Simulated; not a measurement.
# EuMg2Sb2: which magnetic order is lowest, part 2 of 2

Does EuMg2Sb2 prefer parallel or opposed moments?

Plane-wave spin-polarised DFT; first run at LDA with U = 6 eV on Eu f; each input names its own settings.

So far. Step 2 (Run 1 (ferro +)): The run ends ferromagnetic, with moments up to 6.94 μB.

## Step 3: Start 2: antiferro q=(0,1/2,0) +−

Level of this step: LDA with U = 6 eV on Eu f; plane-wave spin-polarised DFT, collinear, default PAW files, self-consistent single point.

Wavevectors q are in fractions of the reciprocal vectors of the first cell as typed.

Opposed moments come next; the k mesh has the same density, so that energies compare.

The cell is doubled to 10 atoms to hold this order.

Input file input.yaml:

```yaml
crystal:
  lattice:
    - [4.695, 0.0, 0.0]
    - [-4.695, 8.1319785416, 0.0]
    - [0.0, 0.0, 7.724]
  atoms:
    - { symbol: Eu, position: [0.0, 0.0, 0.0], spin: 7.0 }
    - { symbol: Eu, position: [0.0, 0.5, 0.0], spin: -7.0 }
    - { symbol: Mg, position: [0.3333333333, 0.3333333334, 0.6308] }
    - { symbol: Mg, position: [0.3333333333, 0.8333333333, 0.6308] }
    - { symbol: Mg, position: [0.6666666667, 0.1666666666, 0.3692] }
    - { symbol: Mg, position: [0.6666666667, 0.6666666666, 0.3692] }
    - { symbol: Sb, position: [0.6666666667, 0.1666666666, 0.7471] }
    - { symbol: Sb, position: [0.6666666667, 0.6666666666, 0.7471] }
    - { symbol: Sb, position: [0.3333333333, 0.3333333334, 0.2529] }
    - { symbol: Sb, position: [0.3333333333, 0.8333333333, 0.2529] }
magnetization:
  spin_polarized: true
kpoints:
  mp_grid: { grid: [8, 4, 6] }
hamiltonian:
  xc: lda
  hubbard: { sites: [{ species: Eu, l: f, u_eff: 6.0 }] }
scf:
  occupations: { method: fermi_dirac, width: 0.15 }
  lower_state_search: "off"
checkpoint:
  write: ground.run
  compress: false
  write_wavefunctions: false
  write_every: 100000
```

On the command line:

```
> dft run input.yaml --threads 4 --pin off --max-ram 8192MiB --backend cpu --events-out ev --progress --plain --runs-dir out
```

Numbers of over 12 decimals in the logs are rounded to 6 here.

What it wrote:

```text
[...]
Crystal: 10 atoms, lattice volume = 294.900 Å³
Basis set: ecut = 420 eV, 5761 PW (Γ)
Bands: 89, of which v1, the nominal top of the filled ones, is band 67 counted from 1 (66 counted from 0)
Symmetry: 4 space group operations
[...]
k-points: 66 of 192
[...]
Starting moments: Σ|m| = 14 μB on 2 of 10 sites
Starting magnetic order: antiferromagnet; a translation exchanges its spin sublattices: spin-degenerate at every k-point
[...]
WARN: the translation (0, 0.5, 0) carries every atom to within crystal.symmetry.tolerance of an atom of its element with the starting moment reversed, but both spin channels are solved: site 2 translated lies 7.07e-11 (fractional; 4.07e-10 Å) from site 3 (counted from 0 in this solve's list of atoms, which can differ from the deck's where the deck declares a space group, asks for a supercell or sets defects), and one [...]
SCF iter   1: F=—  HF=-50086.850050 eV  |F-HF|=—  |Δ(HF+E_count)|=         —  Δρ=1.51e-1 (↑1.51e-1 ↓1.51e-1)  dr2=1.10e1  dr2_m=5.98e1  M=-0.000 μB ∫|m|=14.889 μB  β_m=1.00  ethr=3.10e-3  ⟨swp⟩=6.4  Hψ=44951  notcnv=0
[...]
SCF iter  16: F=-50088.270076 eV  HF=-50088.270076 eV  |F-HF|=4.27e-8  |Δ(HF+E_count)|=   3.37e-7  Δρ=3.71e-6 (↑3.71e-6 ↓3.71e-6)  dr2=4.23e-9  dr2_m=3.67e-8  M=-0.000 μB ∫|m|=14.309 μB  ethr=9.95e-12  ⟨swp⟩=3.9  Hψ=26585  notcnv=0
SCF 1, on 89 bands, converged in 16 iterations: F = -50088.270076 eV; the run's SCF on all bands comes behind
[...]
SCF converged after 16 iterations
Magnetization: -0.0000 μB (67.0000 up, 67.0000 down)
Absolute magnetization: 14.3109 μB (∫|ρ↑−ρ↓|, with the PAW one-centre terms)
[...]
Per-site moments (μB) at R_I (Å): [(6.938861, 1.378234), (-6.938861, 1.378234), (-0.00364695, 1.177947), (0.00364695, 1.177947), (0.00364695, 1.177947), (-0.00364695, 1.177947), (-0.00412643, 1.177947), (0.00412643, 1.177947), (0.00412643, 1.177947), (-0.00412643, 1.177947)]
Free energy (F): -50088.270076 eV
[...]
Internal energy: -50088.246805 eV  (E = F + TS)
E sigma→0 (E₀):  -50088.258441 eV
Entropy (-TS):   -0.023271 eV (-2.327 meV/atom)
Fermi energy:    7.887951 eV
[...]
--- Band table (eV; the first three rows and the last of 132) ---
  k-point 0 ↑: bands = [... 63 lower, 6.3646, 7.5334, 7.5350, 7.6212, 8.2422, 9.0166, 9.0658, 9.6768, ... 18 higher]
  k-point 1 ↑: bands = [... 63 lower, 6.4934, 7.0233, 7.4255, 7.4272, 8.3031, 8.9900, 9.5198, 9.6815, ... 18 higher]
  k-point 2 ↑: bands = [... 63 lower, 6.5465, 6.6840, 7.1898, 7.1923, 8.4416, 8.9646, 9.3876, 9.7602, ... 18 higher]
  k-point 65 ↓: bands = [... 63 lower, 6.0358, 6.1799, 6.3692, 6.5297, 9.2593, 9.3281, 9.5287, 9.5455, ... 18 higher]
Bands: 91, of which v1, the nominal top of the filled ones, is band 67 counted from 1 (66 counted from 0)
[...]
the translation (0, 0.5, 0) carries every atom to within crystal.symmetry.tolerance of an atom of its element with the starting moment reversed, but both spin channels are solved: site 2 translated lies 7.07e-11 (fractional; 4.07e-10 Å) from site 3 (counted from 0 in this solve's list of atoms, which can differ from the deck's where the deck declares a space group, asks for a supercell or sets defects), and one chann [...]
[...]
SCF iter   3: F=-50088.270076 eV  HF=-50088.270076 eV  |F-HF|=9.74e-9  |Δ(HF+E_count)|=   1.56e-8  Δρ=2.19e-6 (↑2.17e-6 ↓2.19e-6)  dr2=3.07e-9  dr2_m=1.22e-8  M=0.000 μB ∫|m|=14.309 μB  ethr=5.46e-12  ⟨swp⟩=1.8  Hψ=31712  notcnv=0
SCF 2 converged in 3 iterations: F = -50088.270076 eV  dr2 = 3.07e-9
[...]
SCF converged after 19 iterations (16 of them on 89 bands)
Magnetization: 0.0000 μB (67.0000 up, 67.0000 down)
Absolute magnetization: 14.3109 μB (∫|ρ↑−ρ↓|, with the PAW one-centre terms)
[...]
Per-site moments (μB) at R_I (Å): [(6.938858, 1.378234), (-6.938858, 1.378234), (-0.00364686, 1.177947), (0.0036469, 1.177947), (0.0036469, 1.177947), (-0.00364686, 1.177947), (-0.00412665, 1.177947), (0.00412655, 1.177947), (0.00412655, 1.177947), (-0.00412665, 1.177947)]
Free energy (F): -50088.270076 eV
[...]
Internal energy: -50088.246805 eV  (E = F + TS)
E sigma→0 (E₀):  -50088.258441 eV
Entropy (-TS):   -0.023272 eV (-2.327 meV/atom)
Fermi energy:    7.887958 eV
[...]
--- Band table (eV; the first three rows and the last of 132) ---
  k-point 0 ↑: bands = [... 63 lower, 6.3646, 7.5334, 7.5350, 7.6212, 8.2422, 9.0166, 9.0658, 9.6768, ... 20 higher]
  k-point 1 ↑: bands = [... 63 lower, 6.4934, 7.0233, 7.4255, 7.4272, 8.3031, 8.9900, 9.5198, 9.6815, ... 20 higher]
  k-point 2 ↑: bands = [... 63 lower, 6.5466, 6.6841, 7.1898, 7.1923, 8.4416, 8.9646, 9.3876, 9.7602, ... 20 higher]
  k-point 65 ↓: bands = [... 63 lower, 6.0359, 6.1799, 6.3692, 6.5297, 9.2593, 9.3281, 9.5288, 9.5455, ... 20 higher]
Occupation matrices written to <dir>
```

It took 2.6 min on 4 threads of Arm Neoverse V1, shared host; peak memory 3 GiB; 9.9 min of CPU time.

Site moment by atom:

```
atom  site moment (μB)
 Eu1              6.94
 Eu2             -6.94
 Mg3              0.00
 Mg4              0.00
 Mg5              0.00
 Mg6              0.00
 Sb7              0.00
 Sb8              0.00
 Sb9              0.00
Sb10              0.00
```

The run ends antiferromagnetic, with moments up to 6.94 μB, 0.0923 meV an atom above the first run in free energy.

## Step 4: The states side by side

Lowest of the starts tried; no proof of the ground state. Ranking, by row:

```
             typed order        final state  order kept  energy over the lowest (meV an atom)  energy (meV a magnetic atom)  largest moment (μB)  net moment (μB a cell)  atoms
                 ferro +      ferromagnetic         yes                                     0                             0                6.936                   7.002      5
antiferro q=(0,1/2,0) +-  antiferromagnetic         yes                                 0.092                         0.461                6.939                       0     10
```

## Step 5: Outcome

* lowest state found: ferromagnetic (typed ferro +)
* largest site moment in that state: 6.94 μB
* net moment a cell in that state: 7 μB
* next state: antiferromagnetic, 0.461 meV a magnetic atom higher

Of the runs that finished, the ferromagnetic state from the start «ferro +» lies lowest, with moments up to 6.94 μB, 0.46 meV a magnetic atom below the next, an antiferromagnetic state. The two lowest states lie so close that the mesh, the functional or spin–orbit coupling could swap them. The moments on Eu change by no more than 1 % between the orders, so they keep their size. These are free energies at a smearing of 0.15 eV; extrapolated to zero width the step to the next state is 0.129 meV a magnetic atom.

Caveats: Only 2 distinct end states were reached, which is no proof of the ground state: further patterns and wavevectors are not in the ranking. Computed site moments are spin alone, and a bulk measurement is set against the net moment of the parallel state; measured ones hold the orbital part as well. The cell is a database entry; whether it is the phase that this substance takes at low temperature was not checked, so the results belong to this structure alone. The program's own search for lower states was off in the run that this rests on. The 4f shell is half filled, so it carries no orbital moment to first order.

Computed beside measured:

```
                                     quantity  measured  LDA with U = 6 eV on Eu f
moment (net of the parallel state, a Eu) (μB)         7              7.00 (+0.0 %)
```

Measured values from arxiv:2204.05261 (2022).

**Verdict.** The moment matches within 0.05 %. No cell relaxation is part of this session.

[Logs and program files are shortened in this print: banners, set-up blocks, solver, clock and traceback lines can be left out without a mark of their own.]

[Logs are printed without paths, hosts, clocks, repeated set-up lines and the standing remarks that a program may print on its own settings, such as how far it seeks lower states.]

[Hosts, paths, dates, database ids (printed as entryN), source tags and the programs' standing remarks are cut or masked in the printed files.]

[Where a cell is said to come from a database of computed structures, the database is the Materials Project.]
